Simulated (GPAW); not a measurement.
**LiF (Fm-3m): refractive index against wavelength**

The refractive index of LiF (Fm-3m) below the direct gap (9.07 eV on the mesh) is read from one computed spectrum, n = √(Re ε).

It takes space group Fm-3m (No. 225, cubic). The conventional cell has a = 4.028 Å, b = 4.028 Å, c = 4.028 Å, α = 90.00°, β = 90.00°, γ = 90.00°. F on site b is surrounded by 6 Li at 2.01 Å. Around Li on site a lie 6 F at 2.01 Å.

Method: GPAW 26.7.0, PBE, RPA, k-mesh 15×15×15, local fields up to 50 eV, Lorentzian half width 0.12 eV.

Launch of the response step: `OMP_NUM_THREADS=1 python df.py`. The run took 22 s, its band step included, on 1 thread of Arm Neoverse V1, on a shared host.

| wavelength (nm) | photon energy E (eV) | n |
| --- | --- | --- |
| 532 | 2.331 | 1.3978 |
| 450 | 2.755 | 1.4014 |
| 405 | 3.061 | ? |
| 365 | 3.397 | 1.4081 |
| 308 | 4.025 | 1.4165 |
| 266 | 4.661 | 1.4272 |
| 248 | 4.999 | 1.4339 |

In the single-oscillator model n² − 1 = E₀E_d/(E₀² − E²), so 1/(n² − 1) = E₀/E_d − E²/(E₀E_d) is linear in E².

Working, on the rows shown:

| x = E² (eV²) | y = 1/(n² − 1) |
| --- | --- |
| 5.43137 | 1.04839 |
| 7.59115 | 1.03743 |
| 11.5384 | 1.01756 |
| 16.2043 | 0.993569 |
| 21.7255 | 0.964413 |
| 24.9936 | 0.946908 |

Means: x̄ = 14.581, ȳ = 1.0014. Σ(x − x̄)(y − ȳ) = -1.575, Σ(x − x̄)² = 303.9. Slope = -1.575 / 303.9 = -0.005183; intercept = ȳ − slope · x̄ = 1.0769. Turned back into n, the line misses the rows shown by at most 0.00022.

Problem. Fill in the last column of the withheld row.

Solution. At x = 9.3718 the line gives y = 1.0284, that is 1.4044. The run gave 1.4044, so the interpolation holds to the digits printed.

Refitted with all rows, the slope is -0.005184 and the intercept 1.077. These give E₀ = √(intercept/−slope) = 14.41 eV and E_d = E₀/intercept = 13.4 eV; E₀ is 1.6 times the direct gap. The electronic limit at long wavelengths, without lattice vibrations, is n = √(1 + 1/intercept) = 1.389. Excitons are left out; PBE gaps are as a rule too small. The values come from a sum over the points of one k-mesh and carry its error, which grows as the direct gap shrinks. This version of GPAW has incomplete matrix elements in the optical limit, which can lower ε − 1 by up to a tenth where first-row anions or d states rule. The local-field cutoff holds few shells of reciprocal vectors for this small cell, so ε∞ can read a few per cent high.
